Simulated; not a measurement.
# Grüneisen parameters and expansion of C (Diamond, Fd-3m), part 3 of 4

Aim: how the vibrations of C (Diamond) shift with volume, and the expansion that follows.

Measurements to reproduce:
- volume expansion coefficient 3.5 1e-6/K and bulk modulus 442 GPa near room temperature (given in “High-Throughput Prediction of Finite-Temperature Properties using the Quasi-Harmonic Approximation”, 2016, arXiv:1603.06924)

DFT LDA, scalar-relativistic, plane waves, PAW.

So far. Step 8 (Lattice dynamics at this volume, V/V0 1.015): No mode is imaginary beyond numerical noise at the solved wavevectors. The highest zone-centre mode (no LO–TO term) moved by -1.5 % for a volume change of +1.5 %. Step 9 (A cell at another volume, V/V0 0.985): The run ends at a pressure of 7.26 GPa.

### Step 10. Lattice dynamics at this volume, V/V0 0.985

Phonons at this volume give one point of F(V, T); meshes stay fixed along the series.

File input.yaml:

```yaml
crystal:
  lattice:
    - [0.0, 1.7569949407, 1.7569949407]
    - [1.7569949407, 0.0, 1.7569949407]
    - [1.7569949407, 1.7569949407, 0.0]
  atoms:
    - { symbol: C, position: [0.0, 0.0, 0.0] }
    - { symbol: C, position: [0.25, 0.25, 0.25] }
kpoints:
  mp_grid: { grid: [12, 12, 12] }
hamiltonian:
  xc: lda
scf:
  occupations: { method: fixed }
  lower_state_search: "off"
output:
  eigenvalues: true
phonons:
  method: dfpt
  dielectric: true
  rigid_motions: translations
  qmesh: [6, 6, 6]
  temperatures: { t_max: 1000, t_step: 50 }
  qpath:
    path:
      - [[0.0, 0.0, 0.0], [0.5, 0.0, 0.5], [0.625, 0.25, 0.625]]
      - [[0.375, 0.375, 0.75], [0.0, 0.0, 0.0], [0.5, 0.5, 0.5], [0.5, 0.25, 0.75], [0.5, 0.0, 0.5]]
    npoints: 10
```

On the command line:

```sh
dft run input.yaml --threads 8 --pin off --max-ram 16384MiB --backend cpu --events-out ev --progress --plain --runs-dir out
```

Numbers of over 12 decimals in the logs are rounded to 6 here.

Log:

```text
[...]
Crystal: 2 atoms, lattice volume = 10.848 Å³
Basis set: ecut = 420 eV, 181 PW (Γ), exchange–correlation on 40×40×40 points (8 copies of the dense FFT grid, shifted against one another)
Bands: 8, of which v1, the nominal top of the filled ones, is band 4 counted from 1 (3 counted from 0)
Symmetry: 48 space group operations
k-points: 280 of 1728 (irreducible under 4 space group operations, time reversal used)
[...]
ω (cm⁻¹)  modes    IR ((D/Å)²/amu)
       1343.87      3             0.0000
  optical modes at Γ + LO–TO along q̂ = [0.0000, 1.0000, 0.0000]:
      ω (cm⁻¹)  modes    IR ((D/Å)²/amu)
       1343.87      3             0.0000
  optical modes at Γ + LO–TO along q̂ = [0.0000, 0.0000, 1.0000]:
      ω (cm⁻¹)  modes    IR ((D/Å)²/amu)
       1343.87      3             0.0000
--- Phonons (arbitrary-q DFPT): 16 irreducible q on the 6×6×6 mesh ---
[...]
interpolated dispersion: 62 rows × 6 modes
[...]
[key lines of the parts left out:]
SCF converged after 7 iterations
Free energy (F): -485.981593 eV
Fermi energy:    13.881298 eV
```

Run time: 28 s. Hardware: 8 threads of Arm Neoverse V2, shared host; peak memory 0.72 GiB; 3 min of CPU time.

No LO-TO term. The phonon branches at the labelled points (cm⁻¹):

```csv
point,branch 1,branch 2,branch 3,branch 4,branch 5,branch 6
Γ,0,0,0,1344,1344,1344
halfway,544,544,772,1247,1247,1363
X,791,791,1122,1122,1236,1236
halfway,782,856,1099,1127,1194,1252
U,755,997,1047,1089,1142,1276
jump to K,755,997,1047,1089,1142,1276
halfway,512,616,758,1255,1290,1318
Γ,0,0,0,1344,1344,1344
halfway,415,415,719,1292,1292,1350
L,552,552,1100,1253,1253,1277
halfway,694,795,1070,1153,1219,1262
W,934,934,1029,1029,1210,1210
halfway,848,848,1095,1095,1220,1220
X,791,791,1122,1122,1236,1236
```

The phonon branches as a text plot (rows in cm⁻¹):

```
   1335 |***********            ****************
   1278 |   ***     *  ***********         **************
   1221 |      **    ***     ***                   **************
   1164 |        ****   *****                        **
   1108 |         **********                     ****  **    ****
   1051 |                **                     *    ********
    994 |        *       ***                   *
    937 |               *   ***               *         ****
    880 |       *      *                               * *  **
    824 |             *      ***             *                **
    767 |      *  *********     *                     ***       *
    710 |        *         **  *            *        **
    653 |    **              **  *                  **
    596 |       *              **          *       **
    540 |      *                * **           ****
    483 |   *                    *           **
    426 |    **                  *        * *
    369 |   *                     ***      *
    312 |  *                      **     *
    256 |  *                        *     *
    199 |                           **   *
    142 | *                          *  *
     85 |                               *
     28 |*                            **
         Γ           X  U|K            Γ         L        W     X
```

No mode is imaginary beyond numerical noise at the solved wavevectors. The highest zone-centre mode (no LO–TO term) moved by +1.5 % for a volume change of -1.5 %.

### Step 11. A cell at another volume, V/V0 1.03

Symmetry fixes every atom, so a single point at the scaled cell gives the energy and pressure of this member.

input.yaml, the sections that differ from step 10:

```yaml
crystal:
  lattice:
    - [0.0, 1.7833537897, 1.7833537897]
    - [1.7833537897, 0.0, 1.7833537897]
    - [1.7833537897, 1.7833537897, 0.0]
  atoms:
    - { symbol: C, position: [0.0, 0.0, 0.0] }
    - { symbol: C, position: [0.25, 0.25, 0.25] }
output:
  forces: true
  stress: true
  eigenvalues: true
# kpoints, hamiltonian, scf: as in step 10
# phonons: removed
```

Log:

```text
[...]
Crystal: 2 atoms, lattice volume = 11.343 Å³
Basis set: ecut = 420 eV, 229 PW (Γ)
Bands: 8, of which v1, the nominal top of the filled ones, is band 4 counted from 1 (3 counted from 0)
Symmetry: 48 space group operations
[...]
k-points: 72 of 1728
[...]
Free energy (F): -485.971519 eV
[...]
Internal energy: -485.971519 eV  (E = F + TS)
E sigma→0 (E₀):  -485.971519 eV
Fermi energy:    13.062610 eV
[...]
--- Stress (GPa, compression-positive) ---
      -13.080377       0.000000      -0.000000
        0.000000     -13.080377      -0.000000
       -0.000000      -0.000000     -13.080377
  P = ⅓ Tr σ = -13.0804 GPa (-130.804 kbar)
--- Band table (eV; the first three rows and the last of 72) ---
[...]
[key lines of the parts left out:]
SCF converged after 6 iterations
```

It took 0.25 s on 8 threads; peak memory 0.23 GiB; 0.76 s of CPU time.

The run ends at a pressure of -13.08 GPa.

### Step 12. Phonons, V/V0 1.03

The same q-mesh and k-mesh are kept at every volume, so that much of their error can cancel in the differences.

input.yaml, the sections that differ from step 11:

```yaml
output:
  eigenvalues: true
phonons:
  method: dfpt
  dielectric: true
  rigid_motions: translations
  qmesh: [6, 6, 6]
  temperatures: { t_max: 1000, t_step: 50 }
  qpath:
    path:
      - [[0.0, 0.0, 0.0], [0.5, 0.0, 0.5], [0.625, 0.25, 0.625]]
      - [[0.375, 0.375, 0.75], [0.0, 0.0, 0.0], [0.5, 0.5, 0.5], [0.5, 0.25, 0.75], [0.5, 0.0, 0.5]]
    npoints: 10
# crystal, kpoints, hamiltonian, scf: as in step 11
```

Log:

```text
[...]
Crystal: 2 atoms, lattice volume = 11.343 Å³
Basis set: ecut = 420 eV, 229 PW (Γ), exchange–correlation on 40×40×40 points (8 copies of the dense FFT grid, shifted against one another)
Bands: 8, of which v1, the nominal top of the filled ones, is band 4 counted from 1 (3 counted from 0)
Symmetry: 48 space group operations
k-points: 280 of 1728 (irreducible under 4 space group operations, time reversal used)
[...]
ω (cm⁻¹)  modes    IR ((D/Å)²/amu)
       1284.17      3             0.0000
  optical modes at Γ + LO–TO along q̂ = [0.0000, 1.0000, 0.0000]:
      ω (cm⁻¹)  modes    IR ((D/Å)²/amu)
       1284.17      3             0.0000
  optical modes at Γ + LO–TO along q̂ = [0.0000, 0.0000, 1.0000]:
      ω (cm⁻¹)  modes    IR ((D/Å)²/amu)
       1284.17      3             0.0000
--- Phonons (arbitrary-q DFPT): 16 irreducible q on the 6×6×6 mesh ---
[...]
interpolated dispersion: 62 rows × 6 modes
[...]
[key lines of the parts left out:]
SCF converged after 6 iterations
Free energy (F): -485.971519 eV
Fermi energy:    13.062610 eV
```

Wall time 29 s (8 threads); peak memory 0.75 GiB; 3.1 min of CPU time.

No LO-TO term. Phonon branches along the path, in cm⁻¹:

```csv
point,branch 1,branch 2,branch 3,branch 4,branch 5,branch 6
Γ,0,0,0,1284,1284,1284
halfway,526,526,741,1186,1186,1305
X,783,783,1049,1049,1187,1187
halfway,774,842,1033,1054,1146,1196
U,747,968,992,1047,1070,1213
jump to K,747,968,992,1047,1070,1213
halfway,504,591,723,1191,1228,1264
Γ,0,0,0,1284,1284,1284
halfway,407,407,680,1230,1230,1297
L,547,547,1030,1187,1187,1244
halfway,682,772,1008,1104,1169,1193
W,910,910,983,983,1142,1142
halfway,832,832,1033,1033,1162,1162
X,783,783,1049,1049,1187,1187
```

The phonon branches as a text plot (rows in cm⁻¹):

```
   1278 |***********            *****************
   1223 |   ***     *   ************       ****  ****
   1169 |      **    ***     ****              ******************
   1115 |        *  *   *   ***                      ** **
   1060 |         **********                           **     ***
   1006 |              ****                     **************
    952 |        *       ***                   *         *
    897 |               *   *                 *         * **
    843 |       *      *     **                        * *  ***
    788 |           *****    ***             *        * *      **
    734 |      *  **     ***    *                    * *
    680 |        *          *  *            *         *
    625 |    ** *            **  *                  **
    571 |                      **          *     ***
    517 |      *                * **          ***
    462 |   ***                  *           *
    408 |                        *        * *
    353 |   *                     ***      *
    299 |  *                      **     *
    245 |  *                        *     *
    190 |                            *   *
    136 | *                          *  *
     82 |                               *
     27 |*                            **
         Γ           X  U|K            Γ         L        W     X
```

No mode is imaginary beyond numerical noise at the solved wavevectors. The highest zone-centre mode (no LO–TO term) moved by -3.0 % for a volume change of +3.0 %.

### Step 13. Single point at a scaled cell, V/V0 0.97

Symmetry fixes every atom, so a single point at the scaled cell gives the energy and pressure of this member.

input.yaml, the sections that differ from step 12:

```yaml
crystal:
  lattice:
    - [0.0, 1.7480305248, 1.7480305248]
    - [1.7480305248, 0.0, 1.7480305248]
    - [1.7480305248, 1.7480305248, 0.0]
  atoms:
    - { symbol: C, position: [0.0, 0.0, 0.0] }
    - { symbol: C, position: [0.25, 0.25, 0.25] }
output:
  forces: true
  stress: true
  eigenvalues: true
# kpoints, hamiltonian, scf: as in step 12
# phonons: removed
```

Log:

```text
[...]
Crystal: 2 atoms, lattice volume = 10.683 Å³
Basis set: ecut = 420 eV, 181 PW (Γ)
Bands: 8, of which v1, the nominal top of the filled ones, is band 4 counted from 1 (3 counted from 0)
Symmetry: 48 space group operations
[...]
k-points: 72 of 1728
[...]
Free energy (F): -485.969978 eV
[...]
Internal energy: -485.969978 eV  (E = F + TS)
E sigma→0 (E₀):  -485.969978 eV
Fermi energy:    14.167398 eV
[...]
--- Stress (GPa, compression-positive) ---
       15.031333       0.000000      -0.000000
        0.000000      15.031333      -0.000000
        0.000000       0.000000      15.031333
  P = ⅓ Tr σ = 15.0313 GPa (150.313 kbar)
--- Band table (eV; the first three rows and the last of 72) ---
[...]
[key lines of the parts left out:]
SCF converged after 6 iterations
```

Wall time 0.23 s (8 threads); peak memory 0.22 GiB.

The run ends at a pressure of 15.03 GPa.

### Step 14. Phonons, V/V0 0.97

Phonons at this volume give one point of F(V, T); meshes stay fixed along the series.

input.yaml, the sections that differ from step 13:

```yaml
output:
  eigenvalues: true
phonons:
  method: dfpt
  dielectric: true
  rigid_motions: translations
  qmesh: [6, 6, 6]
  temperatures: { t_max: 1000, t_step: 50 }
  qpath:
    path:
      - [[0.0, 0.0, 0.0], [0.5, 0.0, 0.5], [0.625, 0.25, 0.625]]
      - [[0.375, 0.375, 0.75], [0.0, 0.0, 0.0], [0.5, 0.5, 0.5], [0.5, 0.25, 0.75], [0.5, 0.0, 0.5]]
    npoints: 10
# crystal, kpoints, hamiltonian, scf: as in step 13
```

Log:

```text
[...]
Crystal: 2 atoms, lattice volume = 10.683 Å³
Basis set: ecut = 420 eV, 181 PW (Γ), exchange–correlation on 40×40×40 points (8 copies of the dense FFT grid, shifted against one another)
Bands: 8, of which v1, the nominal top of the filled ones, is band 4 counted from 1 (3 counted from 0)
Symmetry: 48 space group operations
k-points: 280 of 1728 (irreducible under 4 space group operations, time reversal used)
[...]
ω (cm⁻¹)  modes    IR ((D/Å)²/amu)
       1364.88      3             0.0000
  optical modes at Γ + LO–TO along q̂ = [0.0000, 1.0000, 0.0000]:
      ω (cm⁻¹)  modes    IR ((D/Å)²/amu)
       1364.88      3             0.0000
  optical modes at Γ + LO–TO along q̂ = [0.0000, 0.0000, 1.0000]:
      ω (cm⁻¹)  modes    IR ((D/Å)²/amu)
       1364.88      3             0.0000
--- Phonons (arbitrary-q DFPT): 16 irreducible q on the 6×6×6 mesh ---
[...]
interpolated dispersion: 62 rows × 6 modes
[...]
[key lines of the parts left out:]
SCF converged after 7 iterations
Free energy (F): -485.969978 eV
Fermi energy:    14.167442 eV
```

The job ended after 28 s (8 threads; peak memory 0.7 GiB).

No LO-TO term. Phonon branches along the path, in cm⁻¹:

```csv
point,branch 1,branch 2,branch 3,branch 4,branch 5,branch 6
Γ,0,0,0,1365,1365,1365
halfway,550,550,782,1268,1268,1384
X,794,794,1148,1148,1254,1254
halfway,785,861,1122,1153,1211,1272
U,758,1006,1065,1105,1167,1299
jump to K,758,1006,1065,1105,1167,1299
halfway,515,624,770,1277,1312,1337
Γ,0,0,0,1365,1365,1365
halfway,418,418,732,1313,1313,1370
L,554,554,1125,1277,1277,1288
halfway,698,803,1092,1168,1238,1286
W,942,942,1046,1046,1234,1234
halfway,852,852,1116,1116,1240,1240
X,794,794,1148,1148,1254,1254
```

The phonon branches as a text plot (rows in cm⁻¹):

```
   1355 |***********            ***************
   1297 |    ***    *  ***********          *************
   1239 |       *    ***     ***                   **************
   1182 |        ****   *****                        **
   1124 |         ** *******                    ****** *     ****
   1066 |                **                           *******
   1009 |        *        **                   *
    951 |                *  ***               *          ***
    894 |       *       *                              ***  **
    836 |              *     ***             *                *
    778 |      *    *******     *                     * *      **
    721 |        ***       **  *            *        ***
    663 |    **              **  *                  **
    605 |       *              **          *       **
    548 |      *                  **           ****
    490 |   *                   **           **
    432 |    **                  *        * *
    375 |   *                     ***      *
    317 |  *                      **     *
    259 |  *                        *     *
    202 |                           **   *
    144 | *                          *  *
     86 |                            *  *
     29 |*                            **
         Γ           X  U|K            Γ         L        W     X
```

No mode is imaginary beyond numerical noise at the solved wavevectors. The highest zone-centre mode (no LO–TO term) moved by +3.1 % for a volume change of -3.0 %.

### Step 15. Single point at a scaled cell, V/V0 1.05

Symmetry fixes every atom, so a single point at the scaled cell gives the energy and pressure of this member.

The cell differs from the one that the last finished run ended in (a 2.472 → 2.538 Å, b 2.472 → 2.538 Å, c 2.472 → 2.538 Å).

input.yaml, the sections that differ from step 14:

```yaml
crystal:
  lattice:
    - [0.0, 1.794822618, 1.794822618]
    - [1.794822618, 0.0, 1.794822618]
    - [1.794822618, 1.794822618, 0.0]
  atoms:
    - { symbol: C, position: [0.0, 0.0, 0.0] }
    - { symbol: C, position: [0.25, 0.25, 0.25] }
output:
  forces: true
  stress: true
  eigenvalues: true
# kpoints, hamiltonian, scf: as in step 14
# phonons: removed
```

Log:

```text
[...]
Crystal: 2 atoms, lattice volume = 11.564 Å³
Basis set: ecut = 420 eV, 229 PW (Γ)
Bands: 8, of which v1, the nominal top of the filled ones, is band 4 counted from 1 (3 counted from 0)
Symmetry: 48 space group operations
[...]
k-points: 72 of 1728
[...]
Free energy (F): -485.948022 eV
[...]
Internal energy: -485.948022 eV  (E = F + TS)
E sigma→0 (E₀):  -485.948022 eV
Fermi energy:    12.720882 eV
[...]
--- Stress (GPa, compression-positive) ---
      -20.844221       0.000000       0.000000
        0.000000     -20.844221       0.000000
       -0.000000       0.000000     -20.844221
  P = ⅓ Tr σ = -20.8442 GPa (-208.442 kbar)
--- Band table (eV; the first three rows and the last of 72) ---
[...]
[key lines of the parts left out:]
SCF converged after 6 iterations
```

The job ended after 0.23 s (8 threads; peak memory 0.23 GiB).

The run ends at a pressure of -20.84 GPa.

### Step 16. Lattice dynamics at this volume, V/V0 1.05

The same q-mesh and k-mesh are kept at every volume, so that much of their error can cancel in the differences.

input.yaml, the sections that differ from step 15:

```yaml
output:
  eigenvalues: true
phonons:
  method: dfpt
  dielectric: true
  rigid_motions: translations
  qmesh: [6, 6, 6]
  temperatures: { t_max: 1000, t_step: 50 }
  qpath:
    path:
      - [[0.0, 0.0, 0.0], [0.5, 0.0, 0.5], [0.625, 0.25, 0.625]]
      - [[0.375, 0.375, 0.75], [0.0, 0.0, 0.0], [0.5, 0.5, 0.5], [0.5, 0.25, 0.75], [0.5, 0.0, 0.5]]
    npoints: 10
# crystal, kpoints, hamiltonian, scf: as in step 15
```

Log:

```text
[...]
Crystal: 2 atoms, lattice volume = 11.564 Å³
Basis set: ecut = 420 eV, 229 PW (Γ), exchange–correlation on 40×40×40 points (8 copies of the dense FFT grid, shifted against one another)
Bands: 8, of which v1, the nominal top of the filled ones, is band 4 counted from 1 (3 counted from 0)
Symmetry: 48 space group operations
k-points: 280 of 1728 (irreducible under 4 space group operations, time reversal used)
[...]
ω (cm⁻¹)  modes    IR ((D/Å)²/amu)
       1259.21      3             0.0000
  optical modes at Γ + LO–TO along q̂ = [0.0000, 1.0000, 0.0000]:
      ω (cm⁻¹)  modes    IR ((D/Å)²/amu)
       1259.21      3             0.0000
  optical modes at Γ + LO–TO along q̂ = [0.0000, 0.0000, 1.0000]:
      ω (cm⁻¹)  modes    IR ((D/Å)²/amu)
       1259.21      3             0.0000
--- Phonons (arbitrary-q DFPT): 16 irreducible q on the 6×6×6 mesh ---
[...]
interpolated dispersion: 62 rows × 6 modes
[...]
[key lines of the parts left out:]
SCF converged after 6 iterations
Free energy (F): -485.948023 eV
Fermi energy:    12.720883 eV
```

The job ended after 28 s (8 threads; peak memory 0.75 GiB; 3 min of CPU time).

(Part 3 of 4 ends here.)

[Logs are printed without paths, hosts, clocks, repeated set-up lines and the standing remarks that a program may print on its own settings, such as how far it seeks lower states.]

[Hosts, paths, dates, database ids (printed as entryN), source tags and the programs' standing remarks are cut or masked in the printed files.]

[A step with changed settings may run another functional than the one named; its input shows which.]

[Of the runs on displaced cells, only some may be shown.]
